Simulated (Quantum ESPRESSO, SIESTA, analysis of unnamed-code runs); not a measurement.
## MgF2 (P4_2/mnm):H_i (bond centre, by F), a ladder of methods on one cell (SIESTA)

Question: at which Fermi levels does H_i (bond centre, by F) in MgF2 (P4_2/mnm) change its charge, and how much of the answer depends on the k-points? The model is a cell of 72 host atoms with 1 H put in.

Method: SIESTA numerical-orbital DFT, PBEsol, DZP basis, PseudoDojo 0.4.1 potentials converted to PSML; charged supercells in a uniform background, point-charge correction with alignment at far sites; the defect is named by its starting site, which the atom put in leaves on relaxing, at some charges or all, in SIESTA 5.4.2.

### Step 1. Set-up

The cell holds 73 atoms: 24 Mg, 48 F and 1 H. Its edges and angles: a = 9.237 Å, b = 9.237 Å, c = 9.294 Å, α = 90.0°, β = 90.0°, γ = 90.0°. It derives from MgF2 (space group P4_2/mnm). Nearest the centre at fractional (0.326, 0.674, 0.500): H73 at 0.00 Å, Mg25 at 0.99 Å, F28 at 1.00 Å, F33 at 2.24 Å, F27 at 2.24 Å, F35 at 2.24 Å, F29 at 2.24 Å, Mg68 at 2.75 Å.

Structure file:

```xyz
73
Lattice="9.2368 0.0000 0.0000 0.0000 9.2368 0.0000 0.0000 0.0000 9.2945" Properties=species:S:1:pos:R:3 pbc="T T T"
Mg    2.3092    2.3092    1.5491
Mg    0.0000    0.0000    0.0000
F     3.2138    3.2138    0.0000
F     3.7138    0.9046    1.5491
F     1.4046    1.4046    0.0000
F     0.9046    3.7138    1.5491
Mg    2.3092    2.3092    4.6472
Mg    0.0000    0.0000    3.0982
F     3.2138    3.2138    3.0982
F     3.7138    0.9046    4.6472
F     1.4046    1.4046    3.0982
F     0.9046    3.7138    4.6472
Mg    2.3092    2.3092    7.7454
Mg    0.0000    0.0000    6.1963
F     3.2138    3.2138    6.1963
F     3.7138    0.9046    7.7454
F     1.4046    1.4046    6.1963
F     0.9046    3.7138    7.7454
Mg    2.3092    6.9276    1.5491
Mg    0.0000    4.6184    0.0000
F     3.2138    7.8322    0.0000
F     3.7138    5.5230    1.5491
F     1.4046    6.0231    0.0000
F     0.9046    8.3323    1.5491
Mg    2.3092    6.9276    4.6472
Mg    0.0000    4.6184    3.0982
F     3.2138    7.8322    3.0982
F     3.7138    5.5230    4.6472
F     1.4046    6.0231    3.0982
F     0.9046    8.3323    4.6472
Mg    2.3092    6.9276    7.7454
Mg    0.0000    4.6184    6.1963
F     3.2138    7.8322    6.1963
F     3.7138    5.5230    7.7454
F     1.4046    6.0231    6.1963
F     0.9046    8.3323    7.7454
Mg    6.9276    2.3092    1.5491
Mg    4.6184    0.0000    0.0000
F     7.8322    3.2138    0.0000
F     8.3323    0.9046    1.5491
F     6.0231    1.4046    0.0000
F     5.5230    3.7138    1.5491
Mg    6.9276    2.3092    4.6472
Mg    4.6184    0.0000    3.0982
F     7.8322    3.2138    3.0982
F     8.3323    0.9046    4.6472
F     6.0231    1.4046    3.0982
F     5.5230    3.7138    4.6472
Mg    6.9276    2.3092    7.7454
Mg    4.6184    0.0000    6.1963
F     7.8322    3.2138    6.1963
F     8.3323    0.9046    7.7454
F     6.0231    1.4046    6.1963
F     5.5230    3.7138    7.7454
Mg    6.9276    6.9276    1.5491
Mg    4.6184    4.6184    0.0000
F     7.8322    7.8322    0.0000
F     8.3323    5.5230    1.5491
F     6.0231    6.0231    0.0000
F     5.5230    8.3323    1.5491
Mg    6.9276    6.9276    4.6472
Mg    4.6184    4.6184    3.0982
F     7.8322    7.8322    3.0982
F     8.3323    5.5230    4.6472
F     6.0231    6.0231    3.0982
F     5.5230    8.3323    4.6472
Mg    6.9276    6.9276    7.7454
Mg    4.6184    4.6184    6.1963
F     7.8322    7.8322    6.1963
F     8.3323    5.5230    7.7454
F     6.0231    6.0231    6.1963
F     5.5230    8.3323    7.7454
H     3.0087    6.2281    4.6472
```

Known beforehand: the electronic dielectric constant, (2.02, 2.02, 2.06), and the static one, (5.67, 5.67, 4.83), from a response run on this crystal (DFPT, PBEsol, Quantum ESPRESSO) at that run's own cell.

The cell's shortest repeat is 9.2 Å.

The primitive cell was relaxed at this level beforehand, to 66.08 Å³.

The defect-free supercell was relaxed beforehand, from displaced atoms: they ended at most 0.02 Å from the sites they started about, so the symmetric structure holds.

### Step 2. Band edges

Levels are counted from the valence top, which comes from the unit cell, dense mesh; the energy of the host comes from the defect-free supercell at the defects' own k-points, so that the host's part of the sampling error cancels.

host.fdf

```
SystemName                      MgF2
SystemLabel                     host
NumberOfSpecies                 2
NumberOfAtoms                   6
%block ChemicalSpeciesLabel
  1   12 Mg
  2    9 F
%endblock ChemicalSpeciesLabel
LatticeConstant                 1.0 Ang
%block LatticeVectors
     4.618422000     0.000000000     0.000000000
     0.000000000     4.618422000     0.000000000
     0.000000000     0.000000000     3.098152000
%endblock LatticeVectors
AtomicCoordinatesFormat         Fractional
%block AtomicCoordinatesAndAtomicSpecies
     0.500000000     0.500000000     0.500000000  1
     0.000000000     0.000000000     0.000000000  1
     0.695863219     0.695863219     0.000000000  2
     0.804136781     0.195863219     0.500000000  2
     0.304136781     0.304136781     0.000000000  2
     0.195863219     0.804136781     0.500000000  2
%endblock AtomicCoordinatesAndAtomicSpecies
%block kgrid.MonkhorstPack
    8   0   0  0.00
    0   8   0  0.00
    0   0  10  0.00
%endblock kgrid.MonkhorstPack
XC.Functional                   GGA
XC.Authors                      PBEsol
PAO.BasisSize                   DZP
PAO.EnergyShift                 0.005 Ry
Mesh.Cutoff                     300 Ry
OccupationFunction              FD
ElectronicTemperature           0.01 eV
MaxSCFIterations                150
SCF.MustConverge                true
SCF.Mixer.Method                Pulay
SCF.Mixer.Weight                0.2
SCF.Mixer.History               10
SCF.DM.Tolerance                1.0e-4
SCF.H.Tolerance                 1.0e-3 eV
WriteForces                     true
Charge.Mulliken                 end
```

Command:

```console
$ OMP_NUM_THREADS=1 siesta host.fdf > host.out
```

The program printed:

```text
Version         : 5.4.2

                           ***********************
                           *  WELCOME TO SIESTA  *
                           ***********************

[...]
reinit: Reading from file host.fdf

reinit: -----------------------------------------------------------------------
reinit: System Name: MgF2
reinit: -----------------------------------------------------------------------
reinit: System Label: host
reinit: -----------------------------------------------------------------------

initatom: Reading input for the pseudopotentials and atomic orbitals ----------
Species number:   1 Atomic number:   12 Label: Mg
Species number:   2 Atomic number:    9 Label: F

[... pseudopotential checks and orbital generation ...]

prinput: Basis input

PAO.BasisType split

%block ChemicalSpeciesLabel
    1   12 Mg                      # Species index, atomic number, species label
    2    9 F                       # Species index, atomic number, species label
%endblock ChemicalSpeciesLabel

%block PAO.Basis                 # Define Basis set
# WARNING: This information might be incomplete!
[...]
siesta: Final energy (eV):
siesta:  Band Struct. =   -1386.076768
siesta:       Kinetic =    3614.615722
siesta:       Hartree =    1898.019994
siesta:         Exch. =    -956.633139
siesta:         Corr. =     -63.743370
siesta:   Exch.-corr. =   -1020.376508
siesta:  Ion-electron =   -7565.937158
siesta:       Ion-ion =   -2836.387997
siesta:         Total =   -5910.065948
siesta:         Fermi =      -7.866777
[...]
siesta: Stress tensor (static) (eV/Ang**3):
siesta:    -0.000025    0.000000    0.000000
siesta:     0.000000   -0.000025    0.000000
siesta:     0.000000    0.000000   -0.000193
[...]
siesta: Cell volume =         66.083030 Ang**3
[...]
siesta: Pressure (static):
siesta:                Solid            Molecule  Units
siesta:           0.00000088          0.00000099  Ry/Bohr**3
siesta:           0.00008089          0.00009052  eV/Ang**3
siesta:           0.12960731          0.14502438  kBar
[...]
mulliken: Qtot =       48.000

Mulliken Atomic Populations:
Atom #   charge [q] valence [e]  Species
     1     1.197354    8.802646  Mg
     2     1.197354    8.802646  Mg
     3    -0.598677    7.598677  F
     4    -0.598677    7.598677  F
     5    -0.598677    7.598677  F
     6    -0.598677    7.598677  F
 Total    -0.000000

Job completed
```

Wall time 22 s (1 MPI rank of Arm Neoverse V2, shared host); peak memory 0.21 GiB.

The gap at this level is 6.66 eV.

Test of the sampling: at one point at (¼, ¼, ¼) the host's energy lies under 1 meV an atom below its value on the primitive cell's dense mesh, close enough for the relaxations.

[end of part 1 of 3]

[Logs are printed without paths, hosts, clocks, repeated set-up lines and the standing remarks that a program may print on its own settings, such as how far it seeks lower states.]

[Hosts, paths, dates, database ids (printed as entryN), source tags and the programs' standing remarks are cut or masked in the printed files.]

[For some hosts the program warned that the k-mesh of the response run may be too coarse for force constants and the static dielectric constant; such warnings are not shown here.]

[Charge tables in the logs are Mulliken or Hirshfeld populations, whose sizes and signs can differ; where basis functions stand at a vacancy, SIESTA counts their charge against the missing atom's valence.]

[In relaxation paths of CP2K, step 0 can be the structure after the first move, since the trajectory file begins there, and the last row can be the final structure solved once more.]

[This study's Quantum ESPRESSO runs used version 7.5.]
